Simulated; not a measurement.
# The substitutional impurity La_Al in AlN (F-43m) at charge +1, part 2 of 2

Wanted: the geometry of La_Al at charge +1 in AlN (F-43m), and the states that it brings. We take a cell of 54 host atoms with 1 Al taken out and 1 La put in.

Plane-wave PAW DFT, r2SCAN; relaxation and single points of a defect supercell at fixed charge in a uniform background.

So far: The starting structure; Geometry, r2SCAN.

**3. Single point on the relaxed structure**

Level of this step: plane-wave PAW DFT, r2SCAN; single point of a charged defect supercell on the structure relaxed with r2SCAN; PAW set soft_1.

The relaxed structure is kept and the sampling changed to a 2×2×2 shifted mesh. This run also reports how far each state near the gap is spread, and the spin density at the nuclei.

The sampling is now a 2×2×2 shifted mesh.

Contents of qp1_M1.point/input.yaml:

```yaml
crystal:
  checkpoint: "../qp1_M1.relax.run"
  host: checkpoint
total_charge: 1
basis:
  ecutwfc: 500
  xc_grid: 2
hamiltonian:
  xc: r2scan
  pseudopotentials: { kind: paw, paw: { folder: soft_1 } }
kpoints:
  mp_grid: { grid: [2, 2, 2], shift: [0.5, 0.5, 0.5] }
magnetization:
  spin_polarized: true
  initial_magnetization: 1
  spin_locking: { lock_magnetization: hard }
scf:
  occupations: { method: fermi_dirac, width: 0.01 }
  max_iter: 100
output:
  forces: true
  eigenvalues: true
  charged_corrections:
    epsilon: 4.64
    static_epsilon: 8.51
    defect_position: [0.333333, 0.666667, 0.666667]
  eigenstates: { localisation: true }
  populations: true
  efg: {}
checkpoint:
  read: "../qp1_M1.relax.run"
  write: "../qp1_M1.point.run"
  compress: false
  write_wavefunctions: false
  write_every: 100000
```

On the command line:

```console
$ dft run input.yaml --threads 4 --pin off --max-ram 7536MiB --backend cpu --events-out ev --progress --plain --runs-dir out
```

Numbers of over 12 decimals in the logs are rounded to 6 here.

Output:

```text
[...]
crystal.checkpoint: the structure is that of <dir>, a `relax` run, at its step 17: its result, under r2scan at a charge of 1 e; 54 atoms read, 0 with a starting moment; crystal.structure_sha256 for this input is
La: projections on atomic orbitals take those of the free atom [Kr 4d10] 4f0 5s2 5p6 5d1 6s2, of charge +0.00 (hamiltonian.pseudopotentials.projection_atoms); the dataset's partial waves leave at most 1.9e-5 of an orbital's norm unspanned inside its sphere
La: output.efg is read without spin–orbit coupling, which moves field gradients at and beside such atoms by some per cent and up to a factor of two; PAW files take it under magnetization.noncollinear and magnetization.spin_orbit
[...]
Crystal: 54 atoms, lattice volume = 563.102 Å³
Basis set: ecut = 500 eV, 14331 PW (Γ), exchange–correlation on 144×144×144 points (8 copies of the dense FFT grid, shifted against one another)
Bands: 166, of which v1, the nominal top of the filled ones, is band 112 counted from 1 (111 counted from 0)
Symmetry: 1 space group operations
[...]
k-points: 4 of 8 (time reversal used)
[...]
Stability of the state it starts from, as read at its close in the collinear treatment: not read, because the mixer in use, unlike msr1, does not test its closes by its own steps (another_mixer); its run was given moments
Starting moments: Σ|m| = 1 μB on 54 of 54 sites; this step starts from the density that it was given
[...]
SCF iter  12: F=-30796.149615 eV  HF=-30796.149615 eV  |F-HF|=2.42e-9  |Δ(HF+E_count)|=   6.51e-9  Δρ=1.08e-6 (↑9.80e-7 ↓1.08e-6)  dr2=1.49e-8  dr2_τ=1.74e-10  dr2_m=2.30e-10  M=1.000 μB ∫|m|=1.159 μB  ethr=2.17e-11  ⟨swp⟩=3.2  Hψ=3185  notcnv=0
SCF 1 converged in 12 iterations: F = -30796.149615 eV  dr2 = 1.49e-8
[...]
this state was not tested for a lower state beside it, because the mixer in use, unlike msr1, does not test its closes by its own steps (another_mixer; see scf.mixing.algorithm and scf.lower_state_search)
SCF converged after 12 iterations
Magnetization: 1.0000 μB (112.0000 up, 111.0000 down)
Absolute magnetization: 1.1602 μB (∫|ρ↑−ρ↓|, with the PAW one-centre terms)
[...]
Per-site moments (μB) at R_I (Å): [(-7.188368127252257e-6, 0.779030), (-0.000220662, 0.778171), (-5.322795061044772e-6, 0.779188), [... 51 left out ...]
Free energy (F): -30796.149615 eV
[...]
Internal energy: -30796.149615 eV  (E = F + TS)
E sigma→0 (E₀):  -30796.149615 eV
Fermi energy:    8.239038 (↑ 9.736065, ↓ 8.239038) eV
[...]
--- Forces (eV/Å), atoms counted from 1 ---
  atom   1  Al     0.01508569     0.03549722     0.04616060
  atom   2  N     -0.04227333    -0.02965987    -0.03929476
  [... 15 atoms left out ...]
  atom  18  N     -0.30904138     0.27219817    -0.23730197
  [... 2 atoms left out ...]
  atom  21  Al     0.11783792     0.01969738     0.04019029
  [... 1 atom left out ...]
  atom  23  Al     0.06723201    -0.00431991     0.03275551
  [... 6 atoms left out ...]
  atom  30  N      0.10338353    -0.19694217    -0.20966251
  atom  31  Al     0.06350681     0.03965218    -0.00205622
  [... 2 atoms left out ...]
  atom  34  N     -0.18434698    -0.05730777     0.01330709
  atom  35  La     0.22236437     0.02274570     0.22664924
  atom  36  N     -0.03631190    -0.04645725     0.00209213
  [... 14 atoms left out ...]
  atom  51  Al     0.03144366     0.07799932     0.04211627
  [... 1 atom left out ...]
  atom  53  Al     0.01732299     0.06792282     0.06082091
  [... 1 atom left out ...]
  max |Σ_I F_I| component: 2.96e-2 eV/Å
--- PAW observables at the nuclei: V_zz in 10²¹ V/m², potentials from the cell's mean, atoms counted from 1 ---
  [... 34 lines on atoms farther from the defect left out ...]
  atom  18  N  V_zz =    -1.986359   η = 0.2226   by run symmetry: allowed
            electrostatic potential = -517.586332 V   contact ρ = 1412.537442 e/Å³   contact ρ_s (e/Å³): all electrons +0.183487, valence +0.390822
  [... 4 lines on atoms farther from the defect left out ...]
  atom  21  Al V_zz =    -0.897439   η = 0.6649   by run symmetry: allowed
[...]
atom  23  Al V_zz =    -0.890394   η = 0.4405   by run symmetry: allowed
[...]
atom  30  N  V_zz =    +4.282737   η = 0.1940   by run symmetry: allowed
[...]
atom  31  Al V_zz =    +0.822554   η = 0.8849   by run symmetry: allowed
[...]
atom  34  N  V_zz =    -2.645190   η = 0.0414   by run symmetry: allowed
[...]
atom  35  La V_zz =    -9.012963   η = 0.5397   by run symmetry: allowed
[...]
atom  36  N  V_zz =    -2.529766   η = 0.0733   by run symmetry: allowed
[...]
atom  51  Al V_zz =    -0.817965   η = 0.9402   by run symmetry: allowed
[...]
atom  53  Al V_zz =    -0.729308   η = 0.9774   by run symmetry: allowed
[...]
--- Charged-cell corrections in eV (Makov–Payne, q = +1.000 e, ε = 4.640 of the electrons, 8.510 with the ions) ---
[...]
E_corr1          = +0.542727  (monopole, q²α_M/2εL)
  F Makov-Payne    = n/a  (the rows are of the electrons' constant alone; dft place-levels tells what screens the charge)
[...]
--- Band table (eV; the first three rows and the last of 8) ---
[...]
[... further k-points left out ...]
--- Löwdin populations: 54 sites ---
  site symbol       q [e]    m [muB]
     0     Al      1.8761    -0.0001
     1      N      6.0368    -0.0003
  [... 15 atoms left out ...]
    17      N      5.8088     0.1860
  [... 2 atoms left out ...]
    20     Al      1.8768    -0.0009
  [... 1 atom left out ...]
    22     Al      1.8767    -0.0006
  [... 6 atoms left out ...]
    29      N      5.7102     0.4897
    30     Al      1.8738    -0.0004
  [... 2 atoms left out ...]
    33      N      5.8780     0.0480
    34     La     10.4704     0.1082
    35      N      5.8910     0.0398
  [... 14 atoms left out ...]
    50     Al      1.8767    -0.0002
  [... 1 atom left out ...]
    52     Al      1.8765    -0.0000
  [... 1 atom left out ...]
  spilling = 0.007560 (of n_electrons = 223.000000)
```

It took 53 s on 4 threads of Intel Xeon Platinum 8559C (Emerald Rapids), shared host; peak memory 3.2 GiB; 3.4 min of CPU time.

In the SCF lines HF is the Harris–Foulkes energy and dr2 the Hartree energy of the density residual, in eV; the loop may stop once dr2 is under the threshold and the program's other checks hold. Hψ counts applications of the Hamiltonian.

Under r2SCAN at a 2×2×2 shifted mesh the largest force component on this structure is 0.31 eV/Å, so it isn't at rest in these settings.

From eigenstates.tsv, first k-point; energies on the run's zero. The participation number counts the atoms that a state is spread over, of 54; bands count from 0.

```tsv
spin	band	energy (eV)	occupation	participation	largest share on	share
down	105	6.895	1.00	27.9	N2	0.07
down	106	6.926	1.00	26.7	N42	0.10
down	107	7.114	1.00	27.0	N38	0.07
down	108	7.142	1.00	29.1	N38	0.06
down	109	7.492	1.00	9.4	N34	0.23
down	110	7.632	1.00	6.8	N36	0.32
down	111	8.615	0.00	5.2	N30	0.36
down	112	11.954	0.00	13.3	La35	0.25
down	113	12.251	0.00	28.1	La35	0.14
down	114	12.258	0.00	26.0	La35	0.15
down	115	12.401	0.00	41.6	La35	0.08
up	106	6.886	1.00	28.3	N16	0.07
up	107	7.096	1.00	26.8	N38	0.08
up	108	7.123	1.00	27.7	N38	0.06
up	109	7.274	1.00	9.7	N34	0.21
up	110	7.498	1.00	7.7	N36	0.26
up	111	7.733	1.00	7.6	N18	0.28
up	112	11.917	0.00	12.9	La35	0.25
up	113	12.218	0.00	28.2	La35	0.14
up	114	12.238	0.00	20.7	La35	0.19
up	115	12.386	0.00	40.8	La35	0.08
up	116	12.696	0.00	10.3	La35	0.29
```

Under r2SCAN at the first k-point of a 2×2×2 shifted mesh, the highest filled state is spin up, spread over 8 of 54 atoms, and the lowest empty one, 0.88 eV above it, is spin down, spread over 5 of 54 atoms.

Löwdin populations of the atoms near the centre, and their excess over far atoms of the same element, which can also hold differences between inequivalent host sites (the log counts sites from 0):

```tsv
atom	distance from the centre (Å)	electrons	excess
La35	0.28	10.470	-
N36	2.08	5.891	-0.151
N34	2.09	5.878	-0.164
N18	2.27	5.809	-0.233
N30	2.41	5.710	-0.332
Al23	3.10	1.877	0.005
Al53	3.10	1.876	0.004
Al51	3.11	1.877	0.005
```

The largest moments in the atoms' spheres: N30 0.37, N18 0.14, La35 0.06, N42 0.05, N34 0.04, N20 0.03 μB.

Contact couplings A = (2/3) μ0 ge μB gN μN ρs / (2S h), for each element's most abundant magnetic isotope:

```tsv
atom	isotope	distance from the centre (Å)	contact spin density (e/Å³)	A (MHz)
N30	14N	2.41	0.514	24.6
Al25	27Al	3.23	-0.0939	-16.2
Al29	27Al	3.24	-0.0903	-15.6
Al47	27Al	3.22	-0.0600	-10.4
N18	14N	2.27	0.183	8.8
Al13	27Al	3.19	-0.0435	-7.5
Al17	27Al	3.20	-0.0412	-7.1
Al23	27Al	3.10	0.0204	3.5
Al21	27Al	3.11	0.0188	3.3
N42	14N	4.76	0.0579	2.8
```

From the caveats of place-levels on the r2SCAN run of this state at a 2×2×2 shifted mesh, each cut to its opening words:

- charge +1 (1 μB): it parts from the run at its places by a charge that spreads by about 2.2 Å along one vector (1.3 Å or more is wide), by its potential at epsilon 4.64, taken [...]
- charge +1 (1 μB): its alignment with the host at atomic sites is doubtful: the mean over the far sites moves by +0.1586 eV from their farther parts to their nearer, more than [...]
- charge +1 (1 μB): flagged: stability check not made

**4. Summary of results**

| Property | Result |
| --- | --- |
| charge | +1 |
| total moment | 1.00 μB, locked in the input |
| energy gained in the first finished relaxation of this state as set up | 7.34 eV, from the randomly displaced start |
| largest displacement from the ideal sites | 0.53 Å |
| neighbours of La35 | N 2.20, N 2.21, N 2.24, N 2.26, Al 3.01, Al 3.02, Al 3.05, Al 3.07 Å |
| correction by place-levels, image charge and alignment (r2SCAN) | 0.82 eV |
| move of La35 off its site | 0.27 Å |
| highest filled state at the first k-point | spin up, spread over 8 of 54 atoms |
| lowest empty state at the first k-point | 0.88 eV above it, spin down, spread over 5 of 54 atoms |
| largest moment in an atom's sphere | 0.37 μB on N30 |

In words: At charge +1 the cell relaxes by 7.34 eV from its start (a figure that depends in part on that start) in its first finished relaxation; after the last one (r2SCAN) atoms stand up to 0.53 Å from the ideal sites; at the first k-point the highest filled state is spread over 8 of 54 atoms and the lowest empty one lies 0.88 eV above it. place-levels (r2SCAN) holds charge +1 at 1 μB, and puts (+1/0) at 0.69 eV above the valence top, with a gap of 3.92 eV. The energy fell by 7.343 eV from the randomly displaced start; against the sites as typed, N30 ends farthest off, by 0.53 Å, once the mean shift is taken out. Against a neutral run at the same places, place-levels reads the difference in charge as wide (2.22 Å where it is widest against the cell, wide from 1.31 Å); the carrier so read can be that of either run. What this leaves open: r2SCAN makes the gap too small and tends to spread out bound carriers; spin–orbit coupling, which can matter with heavy atoms, is left out; force components of up to 0.31 eV/Å remain in a run at the final settings.

[Logs are printed without paths, hosts, clocks, repeated set-up lines and the standing remarks that a program may print on its own settings, such as how far it seeks lower states.]

[Hosts, paths, dates, database ids (printed as entryN), source tags and the programs' standing remarks are cut or masked in the printed files.]

[A defect's name tells the site on which it was built; relaxed atoms can leave that site.]

[For some hosts the program warned that the k-mesh of the response run may be too coarse for force constants and the static dielectric constant; such warnings are not shown here.]
